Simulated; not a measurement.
# Lattice dynamics of SiO2 (Stishovite, P4_2/mnm), part 2 of 3

Task: relax SiO2 (Stishovite, P4_2/mnm), then find its harmonic phonons.

DFT LDA, scalar-relativistic, plane waves, PAW; PAW set soft_1.

So far. Step 3 (Relaxing to small forces for the phonons): The largest force component left is 0.074 meV/Å and the pressure is -0.003 GPa, within the tolerances set. The cell now holds 7.66 Å³/atom. The relaxed cell has a = 4.155, c = 2.661 Å (conventional setting).

**4. Modes at Γ**

The zone centre comes first: it holds the modes that light can see, as far as symmetry allows. No field response is asked.

The input, input.yaml:

```yaml
crystal:
  lattice:
    - [4.1549487316, 0.0, 0.0]
    - [0.0, 4.1549487316, 0.0]
    - [0.0, 0.0, 2.6613598964]
  atoms:
    - { symbol: Si, position: [0.0, 0.0, 0.0] }
    - { symbol: Si, position: [0.5, 0.5, 0.5] }
    - { symbol: O, position: [0.3055705743, 0.3055705743, 0.0] }
    - { symbol: O, position: [0.1944294257, 0.8055705743, 0.5] }
    - { symbol: O, position: [0.6944294257, 0.6944294257, 0.0] }
    - { symbol: O, position: [0.8055705743, 0.1944294257, 0.5] }
kpoints:
  mp_grid: { grid: [6, 6, 8] }
hamiltonian:
  xc: lda
  pseudopotentials: { kind: paw, paw: { folder: soft_1 }, xc_functional: pbe }
scf:
  occupations: { method: fixed }
output:
  eigenvalues: true
phonons:
  method: dfpt
```

Run with:

```
$ dft run input.yaml --threads 4 --pin off --max-ram 15360MiB --backend cpu --events-out ev --progress --plain --runs-dir out
```

Numbers of over 12 decimals in the logs are rounded to 6 here.

What it wrote:

```text
zone centre: on kpoints.mp_grid the ground state, and the responses unless they are solved on pairs of k-points, stand on 100 of the mesh's 288 k-points, reduced under 2 symmetry operations, with k and −k counted as one. Each operation leaves every solved displacement unchanged or reverses it
[...]
Crystal: 6 atoms, lattice volume = 45.945 Å³
Basis set: ecut = 420 eV, 913 PW (Γ), exchange–correlation on 60×60×36 points (8 copies of the dense FFT grid, shifted against one another)
Bands: 22, of which v1, the nominal top of the filled ones, is band 16 counted from 1 (15 counted from 0)
Symmetry: 16 space group operations
k-points: 100 of 288 (irreducible under 2 space group operations, time reversal used)
[...]
SCF iter   1: F=—  HF=-3447.547177 eV  |F-HF|=—  |Δ(HF+E_count)|=         —  Δρ=1.40e-1  dr2=7.15e0  ethr=3.10e-3  ⟨swp⟩=4.2  Hψ=9928  notcnv=0  defer=388
[...]
SCF iter   9: F=-3445.450970 eV  HF=-3445.450970 eV  |F-HF|=2.27e-12  |Δ(HF+E_count)|=  3.96e-11  Δρ=1.22e-7  dr2=2.78e-12  ethr=1.00e-12  ⟨swp⟩=12.8  Hψ=14597  notcnv=0
SCF 1 converged in 9 iterations: F = -3445.450970 eV  dr2 = 2.78e-12
[...]
DFPT response loops at Γ: preconditioner auto → none (the input reference at scf.mixing.eps_inf says where Resta's filter doesn't serve); β = 0.50; Broyden in place of MSR1
SCF converged after 9 iterations
Free energy (F): -3445.450970 eV
[...]
Internal energy: -3445.450970 eV  (E = F + TS)
E sigma→0 (E₀):  -3445.450970 eV
Fermi energy:    10.471776 eV
[...]
--- Band table (eV; the first three rows and the last of 100) ---
  k-point 0: bands = [... 12 lower, 7.9148, 9.5627, 9.5627, 10.4718, 16.2876, 16.9495, 18.8657, 18.8657, ... 2 higher]
  k-point 1: bands = [... 12 lower, 7.2201, 9.4050, 9.4050, 10.2699, 16.9884, 18.0664, 19.7597, 19.7597, ... 2 higher]
  k-point 2: bands = [... 12 lower, 6.0503, 8.9100, 8.9100, 9.6298, 18.0512, 20.2207, 20.4667, 21.6495, ... 2 higher]
  k-point 99: bands = [... 12 lower, 8.6735, 8.6735, 8.8679, 8.8679, 17.6709, 17.6709, 21.3595, 21.3595, ... 2 higher]
--- Phonons (Γ-DFPT): 4 representative perturbations + reference, on 100 of 288 k-points (Σ response iterations 12) ---
  k mesh reduced under 2 symmetry operations, with k and −k counted as one. Each operation leaves every solved displacement unchanged or reverses it
  ASR residual: 2.800e-5 → 0.000e0 eV/Å²; symmetrization residual: 9.300e-7 eV/Å²
  ASR residual per site (eV/Å²): 1.24e-5 1.24e-5 2.80e-5 2.80e-5 2.80e-5 2.80e-5
  Γ frequencies (cm⁻¹): 0.00 0.00 0.00 218.46 383.64 465.65 465.65 583.82 583.82 585.80 585.80 589.06 658.14 753.34 757.83 822.84 822.84 947.16
  non-analytic LO–TO correction: not included (Born effective charges unavailable; polar crystals: no LO–TO splitting at Γ)
```

The job ended after 9.7 s (4 threads of Arm Neoverse V2, shared host; peak memory 0.59 GiB).

Reading the cycles: dr2 is the Hartree energy of the density residual (eV), the measure of convergence; HF is the Harris–Foulkes estimate of the energy, which meets the free energy F at convergence.

This step gave:

* sum-rule residual before enforcement: 2.80e-5 eV/Å²
* point group: 4/mmm
* highest optical mode at the zone centre (no LO-TO term): 947.2 cm⁻¹
* lowest optical zone-centre mode: 218.5 cm⁻¹

Without the LO-TO term. Patterns of degenerate modes are one choice out of their space. Modes at Γ, with each element's share of the kinetic energy:

```
mode  frequency (cm⁻¹)  symmetry  Si %  O %
   1               0.0  acoustic    47   53
   2               0.0  acoustic    47   53
   3               0.0  acoustic    47   53
   4             218.5       B1g     0  100
   5             383.6       B1u    81   19
   6             465.6        Eu    43   57
   7             465.6        Eu    43   57
   8             583.8        Eg     0  100
   9             583.8        Eg     0  100
  10             585.8        Eu    63   37
  11             585.8        Eu    63   37
  12             589.1       A2g     0  100
  13             658.1       A2u    53   47
  14             753.3       A1g     0  100
  15             757.8       B1u    19   81
  16             822.8        Eu    47   53
  17             822.8        Eu    47   53
  18             947.2       B2g     0  100
```

Displacements in mode 4 (218.5 cm⁻¹), the largest set to 1:
```
Si1  0.00  0.00  0.00
Si2  0.00  0.00  0.00
O3  -1.00  1.00  0.00
O4   1.00  1.00  0.00
O5   1.00 -1.00  0.00
O6  -1.00 -1.00  0.00
```

Displacements in mode 12 (589.1 cm⁻¹), the largest set to 1:
```
Si1  0.00  0.00  0.00
Si2  0.00  0.00  0.00
O3   1.00 -1.00  0.00
O4   1.00  1.00  0.00
O5  -1.00  1.00  0.00
O6  -1.00 -1.00  0.00
```

Before it was imposed, the acoustic sum rule was missed by 2.8e-5 eV/Å². Small misses are needed for a sound result but don't prove that mesh and cutoff are converged. The lowest optical mode is real, 218 cm⁻¹.

**5. Response at finite wavevector**

Stability and thermal properties need the whole zone. Linear response on a 2×2×4 q mesh gives force constants as far as a supercell of that size would.

Changes to input.yaml since step 4:

```diff
@@ -23 +23,9 @@
   method: dfpt
+  qmesh: [2, 2, 4]
+  temperatures: { t_max: 1000, t_step: 50 }
+  qpath:
+    path:
+      - [[0.0, 0.0, 0.0], [0.0, 0.5, 0.0], [0.5, 0.5, 0.0], [0.0, 0.0, 0.0], [0.0, 0.0, 0.5], [0.0, 0.5, 0.5], [0.5, 0.5, 0.5], [0.0, 0.0, 0.5]]
+      - [[0.0, 0.5, 0.0], [0.0, 0.5, 0.5]]
+      - [[0.5, 0.5, 0.0], [0.5, 0.5, 0.5]]
+    npoints: 10
```

What it wrote:

```text
Warning: phonons: the dynamical matrix that this run interpolates holds no multipole term above the dipole-dipole one, and a site of this crystal is no centre of inversion, so its interpolated transverse optical and acoustic branches and sound speeds can stay off near Gamma, and the density of states and the thermodynamics with them. What a run solves at a wave vector of phonons.qpoints, Gamma apart, where the deck admits one, is free of this, and under fd what a larger phonons.supercell samples
[...]
Crystal: 6 atoms, lattice volume = 45.945 Å³
Basis set: ecut = 420 eV, 913 PW (Γ), exchange–correlation on 60×60×36 points (8 copies of the dense FFT grid, shifted against one another)
Bands: 22, of which v1, the nominal top of the filled ones, is band 16 counted from 1 (15 counted from 0)
Symmetry: 16 space group operations
k-points: 50 of 288
[...]
SCF iter   1: F=—  HF=-3447.547178 eV  |F-HF|=—  |Δ(HF+E_count)|=         —  Δρ=1.40e-1  dr2=7.15e0  ethr=3.10e-3  ⟨swp⟩=4.3  Hψ=4966  notcnv=0  defer=194
[...]
SCF iter   9: F=-3445.450970 eV  HF=-3445.450970 eV  |F-HF|=1.82e-12  |Δ(HF+E_count)|=  3.14e-11  Δρ=1.22e-7  dr2=2.78e-12  ethr=1.00e-12  ⟨swp⟩=12.8  Hψ=7242  notcnv=0
SCF 1 converged in 9 iterations: F = -3445.450970 eV  dr2 = 2.78e-12
[...]
k-points: 104 of 288 (irreducible under 2 space group operations, time reversal used)
[...]
SCF iter   1: F=—  HF=-3445.450970 eV  |F-HF|=—  |Δ(HF+E_count)|=         —  Δρ=3.32e-7  dr2=5.18e-11  ethr=7.12e-8  ⟨swp⟩=3.1  Hψ=17032  notcnv=0  defer=416
eigensolver tolerance schedule: the retry pair's looser diagonalisation over-reported the residual by 439428.37 of it (diagonalisation noise at an unbounded share of the residual, at the tolerance the schedule requests for it); recorded, not acted on — ethr = c·dr2/N_el stays at c = 1.0e-1
[...]
SCF iter   2: F=—  HF=-3445.450970 eV  |F-HF|=—  |Δ(HF+E_count)|=   2.11e-7  Δρ=2.61e-7  dr2=2.51e-11  ethr=1.00e-12  ⟨swp⟩=10.9  Hψ=12555  notcnv=0
SCF iter   3: F=-3445.450970 eV  HF=-3445.450970 eV  |F-HF|=4.09e-12  |Δ(HF+E_count)|=  7.73e-12  Δρ=1.42e-7  dr2=7.19e-12  ethr=1.00e-12  ⟨swp⟩=1.0  Hψ=4814  notcnv=0
SCF 2 converged in 3 iterations: F = -3445.450970 eV  dr2 = 7.19e-12
[...]
NSCF: frozen V_eff on 50 k-points
[...]
DFPT response loops at q = (0, -0.5, 0) (fractional): preconditioner auto → Resta (q_TF=auto, 2.569 Å⁻¹)  ε∞=3.2 (no band partly filled); β = 1.00, the filter's whole step (`scf.mixing.beta` (0.50) is not read by the response loops at its default; to damp them type it under 1.00, their step now; it binds the ground state too); Broyden in place of MSR1
[...]
SCF converged after 9 iterations
Free energy (F): -3445.450970 eV
[...]
Internal energy: -3445.450970 eV  (E = F + TS)
E sigma→0 (E₀):  -3445.450970 eV
Fermi energy:    10.471776 eV
[...]
--- Band table (eV; the first three rows and the last of 50) ---
  k-point 0: bands = [... 12 lower, 7.9148, 9.5627, 9.5627, 10.4718, 16.2876, 16.9495, 18.8657, 18.8657, ... 2 higher]
  k-point 1: bands = [... 12 lower, 7.2201, 9.4050, 9.4050, 10.2699, 16.9884, 18.0664, 19.7597, 19.7597, ... 2 higher]
  k-point 2: bands = [... 12 lower, 6.0503, 8.9100, 8.9100, 9.6298, 18.0512, 20.2207, 20.4667, 21.6495, ... 2 higher]
  k-point 49: bands = [... 12 lower, 8.6735, 8.6735, 8.8679, 8.8679, 17.6709, 17.6709, 21.3595, 21.3595, ... 2 higher]
--- Phonons (Γ-DFPT): 4 representative perturbations + reference (Σ response iterations 12) ---
  ASR residual: 2.804e-5 → 0.000e0 eV/Å²; symmetrization residual: 9.077e-7 eV/Å²
  ASR residual per site (eV/Å²): 1.23e-5 1.23e-5 2.80e-5 2.80e-5 2.80e-5 2.80e-5
[...]
Unit cell's response to a homogeneous field, on a k mesh of 6×6×8: 2 representative field directions (Σ response iterations 14)
  ε∞ (high-frequency dielectric tensor):
        3.374645    -0.000000     0.000000
       -0.000000     3.374645     0.000000
        0.000000     0.000000     3.551122
  ε⁰ (static dielectric tensor): not given — the deck does not say what the cell's rigid motions are, and on a molecule in a box or a wire the rigid rotations would enter the sum over the modes at Γ. For a crystal or a slab, whose only rigid motions are the translations, set phonons.rigid_motions: translations.
  Born effective charges Z* (e; rows j = field, columns β = displacement):
    site 0:
         3.80955    0.35911    0.00000
         0.35911    3.80955    0.00000
         0.00000    0.00000    4.07164
    site 1:
         3.80955   -0.35911    0.00000
        -0.35911    3.80955    0.00000
         0.00000    0.00000    4.07164
    site 2:
        -1.90478   -0.57542    0.00000
        -0.57542   -1.90478    0.00000
         0.00000    0.00000   -2.03582
    site 3:
        -1.90478    0.57542    0.00000
         0.57542   -1.90478    0.00000
         0.00000    0.00000   -2.03582
    site 4:
        -1.90478   -0.57542    0.00000
        -0.57542   -1.90478    0.00000
         0.00000    0.00000   -2.03582
    site 5:
        -1.90478    0.57542    0.00000
         0.57542   -1.90478    0.00000
         0.00000    0.00000   -2.03582
  Z* charge neutrality: 5.591e-5 e pre-enforcement
  k-mesh period / interband length: 21.3 Å / 1.14 Å = 18.71 at k = (0.0000, 0.0000, 0.0000), direct gap 5.816 eV — 14 or more, which is no proof of convergence
  optical modes at Γ without the LO–TO term, one row a degenerate level:
      ω (cm⁻¹)  modes    IR ((D/Å)²/amu)
        218.46      1             0.0000
        383.64      1             0.0000
        465.65      2            56.8225
        583.82      2             0.0000
        585.80      2            11.2082
        589.06      1             0.0000
        658.14      1            51.1429
        753.34      1             0.0000
        757.83      1             0.0000
        822.84      2            25.7543
        947.16      1             0.0000
  optical modes at Γ + LO–TO along q̂ = [1.0000, 0.0000, 0.0000]:
      ω (cm⁻¹)  modes    IR ((D/Å)²/amu)
        218.46      1             0.0000
        383.64      1             0.0000
        465.65      1            28.4113
        559.61      1             0.5630
        583.82      2             0.0000
        585.80      1             5.6041
        589.06      1             0.0000
        658.14      1            51.1429
[...]
optical modes at Γ + LO–TO along q̂ = [0.0000, 1.0000, 0.0000]:
      ω (cm⁻¹)  modes    IR ((D/Å)²/amu)
[...]
1038.42      1            41.0825
  optical modes at Γ + LO–TO along q̂ = [0.0000, 0.0000, 1.0000]:
      ω (cm⁻¹)  modes    IR ((D/Å)²/amu)
        218.46      1             0.0000
        383.64      1             0.0000
        465.65      2            56.8225
        583.82      2             0.0000
        585.80      2            11.2082
        589.06      1             0.0000
        753.34      1             0.0000
        757.83      1             0.0000
        822.84      2            25.7543
        947.16      1             0.0000
       1049.63      1            51.1429
--- Phonons (arbitrary-q DFPT): 9 irreducible q on the 2×2×4 mesh ---
  q = [0.0000, 0.0000, 0.0000] (star 1, of the zone-centre solve; hermiticity 5.59e-8, symmetrization 1.15e-14): -0.00 -0.00 0.00 218.46 383.64 465.65 465.65 583.82 583.82 585.80 585.80 589.06 658.14 753.34 757.83 822.84 822.84 947.16
  q = [0.0000, 0.0000, 0.2500] (star 2, 4 solved perturbations in 528 linear systems a pass and spin channel, the states on 160 of 288 k-point pairs; hermiticity 2.62e-8, symmetrization 1.89e-14): 229.93 229.93 311.21 385.05 448.86 448.86 533.94 533.94 556.06 573.79 665.54 665.54 733.20 733.20 759.49 780.44 923.53 1008.79
[...]
q = [0.0000, -0.5000, 0.0000] (star 2, 6 solved perturbations on 100 of 288 k-point pairs; hermiticity 5.09e-8, symmetrization 4.63e-15): 271.84 271.84 276.63 276.63 396.91 396.91 500.80 500.80 585.90 585.90 592.06 592.06 710.59 710.59 807.17 807.17 995.26 995.26
[...]
sum rule: each row above includes the acoustic sum rule's correction from the zone centre's row sums; it moved no ω² by more than (0.71 cm⁻¹)²
  mesh force constants: q→R imaginary residual 4.61e-18; ASR residual 2.804e-5 → 0.000e0 eV/Å²; symmetrization residual 3.197e-14 eV/Å²
  interpolated dispersion: 94 rows × 18 modes
  density of states and harmonic sums: on the 16×16×24 q-mesh, interpolated from the force constants of a 2×2×4 supercell (with the dipole–dipole term)
  largest difference from the sums on the solved wave vectors: F 2.64e-2 eV, S 4.31e-5 and C_V 1.56e-5 eV/K
  zero-point energy: 0.650355 eV/cell   skipped modes (ω ≤ 0): 3   left out of the sums: 2.71e-5 of the cell's modes: C_V's classical limit lies that fraction below 3 k_B per atom; for a crystal, a wire or a layer, F and S can be off by more, and a phonons.interpolated_qmesh denser along its periods is the remedy for the sampling
```

Wall time 1.7 min (4 threads); peak memory 0.7 GiB.

Numbers from this step:

- lowest frequency on the path: 0 cm⁻¹
- highest frequency on the path or at a solved wavevector: 1050 cm⁻¹
- mean frequency: 582.8 cm⁻¹
- Debye temperature (second moment): 1150 K
- logarithmic mean frequency: 541.4 cm⁻¹
- lowest mode on the q mesh (acoustic modes at Γ apart): 218.5 cm⁻¹
- zero-point energy per atom: 108.4 meV
- heat capacity at 300 K: 13.80 J/(mol atoms K)
- vibrational entropy at 300 K: 8.226 J/(mol atoms K)

Frequencies (cm⁻¹) solved at each irreducible wavevector; negative means imaginary. Frequencies by wavevector, by row:

```
q in reciprocal lattice units  star  mode 1  mode 2  mode 3  mode 4  mode 16  mode 17  mode 18
                        0 0 0     1       0       0       0   218.5    822.8    822.8    947.2
                     0 0 0.25     2   229.9   229.9   311.2   385.1    780.4    923.5     1009
                     0 0 -0.5     1   400.6   400.6   410.2   410.2    825.5    887.9    887.9
                     0 -0.5 0     2   271.8   271.8   276.6   276.6    807.2    995.3    995.3
                  0 -0.5 0.25     4   314.6   314.6   343.1   343.1    855.6      927      927
                  0 -0.5 -0.5     2   348.8   348.8   378.1   378.1    819.8    879.2    879.2
                  -0.5 -0.5 0     1   242.1   242.1   302.8   302.8    873.1    910.2    910.2
               -0.5 -0.5 0.25     2   293.4   293.4   364.4   364.4    760.5    925.7    925.7
               -0.5 -0.5 -0.5     1   299.2   299.2   429.1   429.1    759.8    907.5    907.5
```

(Part 2 of 3 ends here.)

[Logs are printed without paths, hosts, clocks, repeated set-up lines and the standing remarks that a program may print on its own settings, such as how far it seeks lower states.]

[Hosts, paths, dates, database ids (printed as entryN), source tags and the programs' standing remarks are cut or masked in the printed files.]
